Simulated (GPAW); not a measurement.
# Energy-loss spectra of CsSnBr3 at finite momentum

What would EELS show for CsSnBr3 at finite q?

Main program and level: GPAW 26.7.0; DFT, PBE, plane-wave PAW (GPAW data sets), scalar-relativistic, RPA, finite momentum transfer.

### 1. The structure

Symmetry: Pm-3m, No. 221, cubic system. Conventional cell: a = 5.839 Å, b = 5.839 Å, c = 5.839 Å, α = 90.00°, β = 90.00°, γ = 90.00°. Nearest to Cs lie 12 Br at 4.13 Å. Nearest to Sn lie 6 Br at 2.92 Å. Br has 2 Sn at 2.92 Å and 4 Cs at 4.13 Å nearest. Farther neighbours and most contacts between anions are not listed.

### 2. Ground state

The self-consistent density comes first; it also tells whether there is a gap, which decides the occupations and the need for a Drude term.

This step: DFT, PBE, plane-wave PAW (GPAW data sets), scalar-relativistic, ground state (GPAW 26.7.0).

File gs.py:

```python
from ase import Atoms
from ase.dft.bandgap import bandgap
from gpaw import GPAW, PW, FermiDirac

atoms = Atoms(['Cs', 'Sn', 'Br', 'Br', 'Br'],
              cell=[[5.839005610000, 0.000000000000, 0.000000000000],
                    [0.000000000000, 5.839005610000, 0.000000000000],
                    [0.000000000000, 0.000000000000, 5.839005610000]],
              scaled_positions=[[0.000000000000, 0.000000000000, 0.000000000000],
                                [0.500000000000, 0.500000000000, 0.500000000000],
                                [0.000000000000, 0.500000000000, 0.500000000000],
                                [0.500000000000, 0.500000000000, 0.000000000000],
                                [0.500000000000, 0.000000000000, 0.500000000000]],
              pbc=[True, True, True])
atoms.calc = GPAW(mode=PW(500), xc='PBE', kpts={'size': (4, 4, 4), 'gamma': True},
                  occupations=FermiDirac(0.05), maxiter=150, txt='gs.txt')
print('energy (eV)', atoms.get_potential_energy())
print('Fermi level (eV)', atoms.calc.get_fermi_level())
print('valence electrons', atoms.calc.get_number_of_electrons())
print('gap (eV)', bandgap(atoms.calc, output=None)[0])
print('direct gap (eV)', bandgap(atoms.calc, direct=True, output=None)[0])
atoms.calc.write('gs.gpw')
```

Run with:

```bash
> OMP_NUM_THREADS=1 python gs.py
```

Numbers of over 12 decimals in the logs are rounded to 6 here.

The log of the run:

```text
__  _  _
 | _ |_)|_||  |
 |__||  | ||/\| - 26.7.0

Versions:
  Python: 3.12.14
  ASE:    3.29.0
  Numpy:  2.5.5
  Scipy:  1.18.1
  Libxc:  7.0.0

Input parameters:
  mode=PW(ecut=500.0),
  kpts=MonkhorstPack(size=(4, 4, 4), gamma=True),
  maxiter=150,
  occupations=Occupations(name='fermi-dirac', width=0.05, fixmagmom=False),
  xc=XC(name='PBE')

Diagonalizing LCAO Hamiltonian
Converting LCAO to pw mode
[...]
|         14 |        -1.881 |     2.000 |
|         15 |        -1.881 |     2.000 |
[...]
|         24 |         8.260 |     0.000 |
|         25 |         8.260 |     0.000 |

Gap: 0.481 eV
Transition (v -> c):
  (s=0, k=9, n=21, [0.50, 0.50, 0.50]) -> (s=0, k=9, n=22, [0.50, 0.50, 0.50])
No difference between direct/indirect transitions

--- standard output ---
energy (eV) -15.880428
Fermi level (eV) 3.572739
valence electrons 44.0
gap (eV) 0.481055
direct gap (eV) 0.481055
[key lines of the parts left out:]
Converged in 8 steps
Free energy:     -15.880557
dipole moment: (-56.054742, -56.054742, -56.054742)  # |e|*Ang
```

Wall time 15 s (1 thread of Arm Neoverse V2, shared host); peak memory 0.21 GiB.

This step gave:

```
energy                 : -15.88 eV
Fermi energy           : 3.573 eV
gap on the k-mesh      : 0.4811 eV
direct gap on the mesh : 0.4811 eV
electrons              : 44
```

There is a gap, 0.48 eV on this mesh (points off the mesh can give less).

### 3. Bands for the response

At the fixed density, many empty bands are solved on the mesh of the response, since the spectrum sums over them.

This step: DFT, PBE, plane-wave PAW (GPAW data sets), scalar-relativistic, bands at fixed density (GPAW 26.7.0).

File nscf.py:

```python
from ase.dft.bandgap import bandgap
from gpaw import GPAW, FermiDirac

calc = GPAW('gs.gpw').fixed_density(kpts={'size': (5, 5, 5), 'gamma': True}, nbands=166, convergence={'bands': 160},
                                    occupations=FermiDirac(0.001), txt='nscf.txt')
print('gap (eV)', bandgap(calc, output=None)[0])
print('direct gap (eV)', bandgap(calc, direct=True, output=None)[0])
print('top band over the Fermi level (eV)', min(calc.get_eigenvalues(kpt=k)[159] for k in range(len(calc.get_ibz_k_points()))) - calc.get_fermi_level())
calc.write('full.gpw', mode='all')
```

Run with:

```bash
> OMP_NUM_THREADS=1 python nscf.py
```

The log of the run:

```text
Diagonalizing LCAO Hamiltonian
Converting LCAO to pw mode
convergence criteria:
- Maximum integral of absolute [eigenst]ate change: 4e-08 eV^2 / valence electron
maximum number of iterations: 150

SCF iterations
|iter     |      energy | eigst |  dens |
|iter:   1||             | +4.04 |       |
|iter:   2||             | +2.88 |       |
|iter:   3||             | +1.97 |       |
[...]
[... 37 further cycles ...]
[...]
|iter:  55||             | -7.36 |       |
|iter:  56||             | -7.37 |       |
|iter:  57||             | -7.49c|       |
SCF steps: 57
  __  _  _
 | _ |_)|_||  |
 |__||  | ||/\| - 26.7.0

Versions:
  Python: 3.12.14
  ASE:    3.29.0
  Numpy:  2.5.5
  Scipy:  1.18.1
  Libxc:  7.0.0

Input parameters:
  mode=PW(ecut=500.0),
  convergence={'bands': 160},
  gpts=array([32, 32, 32]),
  kpts=MonkhorstPack(size=(5, 5, 5), gamma=True),
  maxiter=150,
  nbands=166,
  occupations=Occupations(name='fermi-dirac', width=0.001, fixmagmom=False),
  parallel={},
  xc=XC(name='PBE')

--- standard output ---
gap (eV) 1.861185
direct gap (eV) 1.861185
top band over the Fermi level (eV) 40.266769
```

Elapsed: 10 min, on 1 thread; peak memory 0.37 GiB.

This step gave:

| Quantity | Value |
| --- | --- |
| gap on the k-mesh | 1.861 eV |
| direct gap on the mesh | 1.861 eV |

### 4. Loss at finite momentum

At finite momentum transfer the loss function −Im 1/ε shows plasmons and single-particle transitions.

This step: DFT, PBE, plane-wave PAW (GPAW data sets), scalar-relativistic, RPA, finite momentum transfer (GPAW 26.7.0).

File eels.py:

```python
import numpy as np
from gpaw.response.df import DielectricFunction

df = DielectricFunction('full.gpw', frequencies={'type': 'nonlinear', 'domega0': 0.03, 'omega2': 8},
                        ecut=50,
                        eta=0.15,
                        nbands=160,
                        txt='df.txt')
for i, q_c in enumerate([[0.2000000000, 0.0000000000, 0.0000000000], [0.4000000000, 0.0000000000, 0.0000000000]]):
    df.get_eels_spectrum(xc='RPA', q_c=np.array(q_c), filename=f'eels_{i}.csv')
```

Run with:

```bash
> OMP_NUM_THREADS=1 python eels.py
```

The log of the run:

```text
Using integrator: PointIntegrator
NonLinearFrequencyDescriptor(from 0.000 to 64.253 eV, 496 points)
Nonperiodic BCs:  [False False False]
Using integrator: PointIntegrator
NonLinearFrequencyDescriptor(from 0.000 to 64.253 eV, 496 points)
Nonperiodic BCs:  [False False False]

Calculating chi0 body with:
    Ground state adapter containing:
    Number of spins: 1
    Number of kpoints: 125
    Number of irreducible kpoints: 10
    Number of completely occupied states: 22
    Number of partially occupied states: 22

    Linear response parametrization:
    q_c: [0.2, 0.0, 0.0]
    Number of frequency points: 496
    Planewave cutoff: 50.0
    Number of bands: 160
    Number of planewaves: 163
    Broadening (eta): 0.15

Integrating chi0 body.

Symmetries of q_c:
    Direct symmetries (Uq -> q): 8
    Indirect symmetries (TUq -> q): 0
In total 8 allowed symmetries.

30 groups of equivalent kpoints. 76.0% reduction.

Integral kind: spectral function
```

Elapsed: 75 s, on 1 thread; peak memory 0.87 GiB.

Numbers from this step:

```
centre of weight of the strongest loss peak in the window : 18.76 eV
```

The loss function −Im 1/ε(q,E) has structure finer than the step of the table below, so its rows give means over 1 eV, whole bins alone (the curve runs from 0 to 36 eV). Peaks (eV: height): q = 0.22 Å⁻¹ 18.4: 1.36, 26.8: 0.785; q = 0.43 Å⁻¹ 15.5: 0.897, 18.4: 1.25, 24.2: 0.811, 26.6: 0.801.

The momentum lies along (1.00, 0.00, 0.00). Loss function −Im 1/ε(q,E) against energy loss; means over each step:

```tsv
energy loss (eV)	q = 0.22 Å⁻¹	q = 0.43 Å⁻¹
1	0.00558	0.00196
2	0.0422	0.0106
3	0.116	0.0292
4	0.185	0.0702
5	0.231	0.124
6	0.257	0.133
7	0.321	0.241
8	0.420	0.404
9	0.429	0.380
10	0.427	0.393
11	0.556	0.461
12	0.572	0.496
13	0.578	0.534
14	0.607	0.597
15	0.692	0.679
16	0.826	0.808
17	0.898	0.888
18	1.10	1.07
19	0.945	0.933
20	0.785	0.800
21	0.678	0.712
22	0.743	0.755
23	0.713	0.720
24	0.735	0.762
25	0.666	0.669
26	0.642	0.661
27	0.699	0.702
28	0.504	0.492
29	0.401	0.396
30	0.381	0.382
31	0.343	0.333
32	0.262	0.258
33	0.273	0.269
34	0.237	0.233
35	0.195	0.197
```

### 5. Summary of results

| Quantity | Value |
| --- | --- |
| centre of weight of the strongest loss peak in the window (loss at finite momentum, q = 0.21 per Å) | 18.8 eV |

At q = 0.22 Å⁻¹ the loss function has distinct maxima near 15.5 eV, 16.6 eV, 18.4 eV and 19.1 eV. Heights and fine structure depend on the k-mesh and the broadening typed. Spin-orbit coupling is left out although heavy atoms are present. The window ends at 36 eV, and stronger loss can lie above it. Excitons are missing, and the PBE gap sets the onset of loss too low as a rule.

[Machine, clock and banner lines and Python warnings are left out of the logs.]

[Logs are printed without paths, hosts, clocks, repeated set-up lines and the standing remarks that a program may print on its own settings, such as how far it seeks lower states.]

[Hosts, paths, dates, database ids (printed as entryN), source tags and the programs' standing remarks are cut or masked in the printed files.]
